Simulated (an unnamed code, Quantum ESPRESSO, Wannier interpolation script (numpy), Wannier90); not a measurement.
# SnSb: spin Hall conductivity from Wannier functions, part 2 of 2

Aim: the intrinsic spin Hall conductivity of SnSb and its change with filling.

Quantum ESPRESSO and Wannier90; PBE, plane waves, spinors with spin–orbit coupling; Wannier interpolation.

So far. Step 2 (SCF on spinors): The run, held to time reversal, converged; its Fermi energy lies at 10.43 eV on this program's zero.

## Step 7: Check of the interpolation

Level of this step: PBE plane-wave DFT on spinors with spin-orbit coupling, PseudoDojo norm-conserving fully relativistic potentials; Wannier interpolation (Wannier90).

Before any sum the model is held against the path.

The input, w.win:

```
(the same file with)
geninterp = true
```

Command:

```console
OMP_NUM_THREADS=1 postw90.x w > geninterp.out
```

Output:

```text
[excerpt: banners, tables of k-points and intermediate centres left out]
                                    SYSTEM
                                    ------
                              Lattice Vectors (Ang)
                    a_1     1.726519  -2.694740   0.000000
                    a_2     1.726519   2.694740   0.000000
                    a_3    -0.039929   0.000000   6.244022
                   Unit Cell Volume:      58.10087  (Ang^3)
                        Reciprocal-Space Vectors (Ang^-1)
                    b_1     1.819611  -1.165824   0.011636
                    b_2     1.819611   1.165824   0.011636
                    b_3    -0.000000   0.000000   1.006272
 *----------------------------------------------------------------------------*
 |   Site       Fractional Coordinate          Cartesian Coordinate (Ang)     |
 +----------------------------------------------------------------------------+
 | sn   1   0.00000   0.00000   0.00000   |    0.00000   0.00000   0.00000    |
 | sb   1   0.00000   0.00000   0.50000   |   -0.01996   0.00000   3.12201    |
 *----------------------------------------------------------------------------*
 *-------------------------------- POSTW90 -----------------------------------*
 |  Number of Wannier Functions               :                16             |
 |  Number of electrons per state             :                 1             |
 |  Scissor shift applied to conduction bands :             0.000             |
 |  Number of valence bands                   :       not defined             |
 |  Fermi energy (eV)                         :             0.000             |
 |  Output verbosity (1=low, 5=high)          :                 1             |
 |  Timing Level (1=low, 5=high)              :                 1             |
[... cut ...]
 *------------------------Generic Band Interpolation--------------------------*
 |  Compute Properties at given k-points      :                 T             |
 |  Calculate band gradients                  :                 F             |
 |  Write data into a single file             :                 T             |
 *----------------------------------------------------------------------------*
 *---------------------------------- K-MESH ----------------------------------*
 +----------------------------------------------------------------------------+
 |                    Distance to Nearest-Neighbour Shells                    |
 |                    ------------------------------------                    |
 |          Shell             Distance (Ang^-1)          Multiplicity         |
 |          -----             -----------------          ------------         |
 +----------------------------------------------------------------------------+
 | The b-vectors are chosen automatically                                     |
 | The following shells are used:                       1,  2,  3,  4         |
 +----------------------------------------------------------------------------+
 |                        Shell   # Nearest-Neighbours                        |
 |                        -----   --------------------                        |
 |                          1               2                                 |
 |                          2               4                                 |
 |                          3               2                                 |
 |                          4               4                                 |
 +----------------------------------------------------------------------------+
 | Completeness relation is fully satisfied [Eq. (B1), PRB 56, 12847 (1997)]  |
 +----------------------------------------------------------------------------+
 |                  b_k Vectors (Ang^-1) and Weights (Ang^2)                  |
 |                  ----------------------------------------                  |
 |            No.         b_k(x)      b_k(y)      b_k(z)        w_b           |
 |            ---        --------------------------------     --------        |
 +----------------------------------------------------------------------------+
 |                           b_k Directions (Ang^-1)                          |
 |                           -----------------------                          |
 |            No.           x           y           z                         |
 |            ---        --------------------------------                     |
 +----------------------------------------------------------------------------+
 Reading restart information from file w.chk :
 written on   at 00:31:58 ... done
 *---------------------------------------------------------------------------*
 |                      Generic Band Interpolation routines                  |
 *---------------------------------------------------------------------------*
 |                                All done.                                  |
 *---------------------------------------------------------------------------*
 *===========================================================================*
 *===========================================================================*
 All done: postw90 exiting
```

Wannier model against the run's bands. Electronic bands along the path, in eV, zero at the Fermi level; # counts the bands kept:

```
  point     #3     #4     #5     #6     #7     #8    #9   #10
      Γ  -5.09  -5.09   3.78   3.78   4.60   4.60  5.65  5.65
halfway  -3.91  -3.91   0.05   0.05   2.07   2.07  3.43  3.43
      Y  -4.02  -4.02  -2.15  -2.15  -1.64  -1.64  0.94  0.94
halfway  -4.35  -4.35  -2.44  -2.44  -0.30  -0.30  1.08  1.08
      M  -4.16  -4.16  -2.83  -2.83   1.15   1.15  2.01  2.01
halfway  -0.78  -0.78  -0.14  -0.14   0.62   0.62  2.38  2.38
      A  -1.79  -1.79  -1.14  -1.14   4.64   4.64  5.90  5.90
halfway  -3.86  -3.86   1.84   1.84   4.54   4.54  5.76  5.76
      Γ  -5.09  -5.09   3.78   3.78   4.60   4.60  5.65  5.65
halfway  -2.87  -2.87  -0.88  -0.88   1.52   1.52  3.00  3.00
     L2  -4.41  -4.41  -3.15  -3.15   1.02   1.02  1.89  1.89
```

The same for DFT:

```
point     #3     #4     #5     #6     #7     #8    #9   #10
    Γ  -5.09  -5.09   3.78   3.78   4.60   4.60  5.65  5.65
    Y  -3.94  -3.94  -2.48  -2.48  -1.68  -1.68  0.79  0.79
    M  -4.51  -4.51  -3.23  -3.23   1.01   1.01  2.03  2.03
    A  -1.69  -1.69  -1.01  -1.01   4.64   4.64  5.91  5.91
    Γ  -5.09  -5.09   3.78   3.78   4.60   4.60  5.65  5.65
   L2  -4.72  -4.72  -3.52  -3.52   1.16   1.16  2.07  2.07
```

Numbers from this step:

* miss along the path near the Fermi energy, r.m.s.: 0.1255 eV
* miss along the path near the Fermi energy, largest: 0.2682 eV

## Step 8: Berry-phase sums

The spin Berry curvature peaks sharply where spin–orbit coupling splits states near the Fermi energy, so the sum is repeated on finer meshes, and a temperature smooths the occupation step.

A script takes Wannier90's subspace and gauge as they are, with no iterations of its own, and reads the exact spin matrices. Pairs of states closer than 0.02 eV are damped in the spin and orbital sums (the key broadening serves the optics alone). Meshes are rounded to multiples of the Wannier mesh, and the results are averaged over the point group, which imposes its zeros and equalities. 

The input, berry.in:

```
seed = w
model = wannier90
reduce_mesh = true
fermi_energy = 10.42716
temperature = 300
threads = 4
electrons = 9
meshes = 30 30 18  65 65 39  100 100 60
outer_window = -1.63 20.13
frozen_window = -1.63 12.93
broadening = 0.05
```

Command:

```console
python berry.py berry.in
```

Output:

```text
Wannier interpolation of Berry-phase quantities

 bands 26, functions 16, k-points 75 (5 5 3), neighbours 12
 states in the outer window: 16 to 24; frozen: 6 to 14
 subspace: Omega_I = 25.2868 A^2 [...]; least singular value of the projections 6.01e-01; [...]; share on the trial orbitals 0.9777
 total spread 37.3215 A^2
   n      centre (A)                     spread (A^2)
   1    0.0000    0.0000    0.0000     1.6919
   2    0.0000    0.0000    0.0000     1.6919
   3    0.0000    0.0000    0.0000     2.7956
   4    0.0000    0.0000    0.0000     2.7956
   5    0.0000    0.0000    0.0000     2.7316
   6    0.0000    0.0000    0.0000     2.7316
[...]
sums are averaged over 8 operations of the point group (4 with time reversal)
 Fermi level of the model for 9 electrons at 300 K: 10.4307 eV (+4 meV from the typed one)
 model ready after 3 s

 anomalous Hall conductivity at the Fermi level (S/cm)
   mesh            T = 0: yz          zx          xy    |  T: yz          zx          xy       seconds   points summed
   30   30   18          0.0         0.0         0.0  |         0.0         0.0         0.0       1.5     16200
   65   65   39          0.0         0.0         0.0  |         0.0         0.0         0.0       4.0     44625
  100  100   60          0.0         0.0         0.0  |         0.0         0.0         0.0      14.3    158400
 mesh 30 30 18: spin Hall z:xy x:yz y:zx      21.4     111.7     148.5; orbital    1901.9   -1582.1    -873.6; Nernst   0.000   0.000   0.000
 mesh 65 65 39: spin Hall z:xy x:yz y:zx      36.0     118.7     154.4; orbital    1925.0   -1591.3    -805.0; Nernst   0.000   0.000   0.000
 mesh 100 100 60: spin Hall z:xy x:yz y:zx      26.5     123.9     151.8; orbital    1937.5   -1598.8    -843.9; Nernst   0.000   0.000   0.000
 largest part removed by the averaging on the shifted mesh 30 30 18 (noise of model and mesh): ahc 0, shc 14, ohc 78

 at the Fermi level, T = 300 K: states below 9.001, density of states 1.035 /eV a cell
[...]
plasma energies xx yy zz (eV):   10.541   10.907    9.026
[...]
spin Hall conductivity ((hbar/e) S/cm); rows current, columns field
   x         0.0       -1.7        0.0
             2.2        0.0      123.9
             0.0     -130.5        0.0
   y         0.1        0.0      -96.3
             0.0       -1.2        0.0
           151.8        0.0        0.3
   z         0.0       26.5        0.0
           -15.2        0.0       -6.7
             0.0        5.1        0.0
 orbital (atom-centred) Hall conductivity ((hbar/e) S/cm); rows current, columns field
   x         0.0      -22.0        0.0
            17.4        0.0    -1598.8
             0.0     1052.9        0.0
   y       -34.8        0.0     1020.5
             0.0       -7.9        0.0
          -843.9        0.0       29.7
   z         0.0     1937.5        0.0
         -2152.2        0.0       -8.7
             0.0       51.1        0.0
[...]
done after 23 s
```

Elapsed: 23 s, on 4 threads; peak memory 0.12 GiB; 87 s of CPU time.

The model misses the run's bands near the Fermi energy by more than 50 meV r.m.s. or 400 meV, so its sums are not taken as properties.

Numbers from this step:

```
least singular value of the projections            : 0.6009
miss along the path near the Fermi energy, r.m.s.  : 0.1255 eV
miss along the path near the Fermi energy, largest : 0.2682 eV
```

## Step 9: Spin Hall conductivity by postw90

postw90 gives one component by its own formula, as a check of size and sign.

The input, w.win:

```
(the same file with)
berry = true
berry_task = shc
shc_method = qiao
berry_kmesh = 40 40 24
shc_alpha = 3
shc_beta = 1
shc_gamma = 2
kubo_adpt_smr = false
kubo_smr_fixed_en_width = 0.02
fermi_energy_min = 9.4272
fermi_energy_max = 11.4272
fermi_energy_step = 0.1
```

Command:

```console
OMP_NUM_THREADS=1 mpirun -n 4 postw90.x w > shc.out
```

Output:

```text
[excerpt: banners, tables of k-points and intermediate centres left out]
                                    SYSTEM
                                    ------
                              Lattice Vectors (Ang)
                    a_1     1.726519  -2.694740   0.000000
                    a_2     1.726519   2.694740   0.000000
                    a_3    -0.039929   0.000000   6.244022
                   Unit Cell Volume:      58.10087  (Ang^3)
                        Reciprocal-Space Vectors (Ang^-1)
                    b_1     1.819611  -1.165824   0.011636
                    b_2     1.819611   1.165824   0.011636
                    b_3    -0.000000   0.000000   1.006272
 *----------------------------------------------------------------------------*
 |   Site       Fractional Coordinate          Cartesian Coordinate (Ang)     |
 +----------------------------------------------------------------------------+
 | sn   1   0.00000   0.00000   0.00000   |    0.00000   0.00000   0.00000    |
 | sb   1   0.00000   0.00000   0.50000   |   -0.01996   0.00000   3.12201    |
 *----------------------------------------------------------------------------*
 *-------------------------------- POSTW90 -----------------------------------*
 |  Number of Wannier Functions               :                16             |
 |  Number of electrons per state             :                 1             |
 |  Scissor shift applied to conduction bands :             0.000             |
 |  Number of valence bands                   :       not defined             |
 |  Fermi energy     :      21 steps from    9.427 to   11.427 eV             |
 |  Output verbosity (1=low, 5=high)          :                 1             |
 |  Timing Level (1=low, 5=high)              :                 1             |
[... cut ...]
 +----------------------------------------------------------------------------+
 | Completeness relation is fully satisfied [Eq. (B1), PRB 56, 12847 (1997)]  |
 +----------------------------------------------------------------------------+
 |                  b_k Vectors (Ang^-1) and Weights (Ang^2)                  |
 |                  ----------------------------------------                  |
 |            No.         b_k(x)      b_k(y)      b_k(z)        w_b           |
 |            ---        --------------------------------     --------        |
 +----------------------------------------------------------------------------+
 |                           b_k Directions (Ang^-1)                          |
 |                           -----------------------                          |
 |            No.           x           y           z                         |
 |            ---        --------------------------------                     |
 +----------------------------------------------------------------------------+
 Reading restart information from file w.chk :
 written on   at 00:31:58 ... done
 Reading overlaps from w.mmn in get_AA_R
 Reading spin matrices from w.spn in get_SS_R : Created
 Reading spin matrices from w.spn in get_SHC_R : Created
 Reading overlaps from w.mmn in get_SHC_R
 Properties calculated in module  b e r r y
   * Spin Hall Conductivity
     Qiao's SHC (Phys.Rev.B 98.214402)
     Fermi energy scan
 Calculation started
   k-points       wall      diff
 Interpolation grid: 40 40 24
 Using fixed smearing
       fixed smearing width    0.020 eV
 Output data files related to Spin Hall conductivity:
   * w-shc-fermiscan.dat
 All done: postw90 exiting
```

Hardware: 4 MPI ranks.

T = 0 K, mesh [40, 40, 24]. Table of spin Hall conductivity, y:zx by shift of the Fermi energy, zero at the Fermi energy typed for the model:

```
shift of the Fermi energy (eV)  spin Hall conductivity, y:zx ((hbar/e) S/cm)
                        -1.000                                           253
                        -0.900                                           210
                        -0.800                                           200
                        -0.700                                           208
                        -0.600                                           276
                        -0.500                                           230
                        -0.400                                           243
                        -0.300                                           261
                        -0.200                                           189
                        -0.100                                           143
                         0.000                                           131
                         0.100                                           162
                         0.200                                           164
                         0.300                                           347
                         0.400                                           488
                         0.500                                           499
                         0.600                                           447
                         0.700                                           412
                         0.800                                           359
                         0.900                                           287
                         1.000                                           224
```

The scan is centred on the Fermi energy typed for the model. At zero temperature and on this coarse mesh it is a rough check.

## Step 10: What came out

```yaml
hall_conductivities: none obtained
```

**Reading.** No Hall value is taken from this chain: the model missed its limits, as told above.

[Logs and program files are shortened in this print: banners, set-up blocks, solver, clock and traceback lines can be left out without a mark of their own.]

[Logs are printed without paths, hosts, clocks, repeated set-up lines and the standing remarks that a program may print on its own settings, such as how far it seeks lower states.]

[Hosts, paths, dates, database ids (printed as entryN), source tags and the programs' standing remarks are cut or masked in the printed files.]

[Where a cell is said to come from a database of computed structures, the database is the Materials Project.]

[Lattice constants of own cells that a recipe calls measured were typed without a cited source.]

[This study's Quantum ESPRESSO runs used version 7.5.]
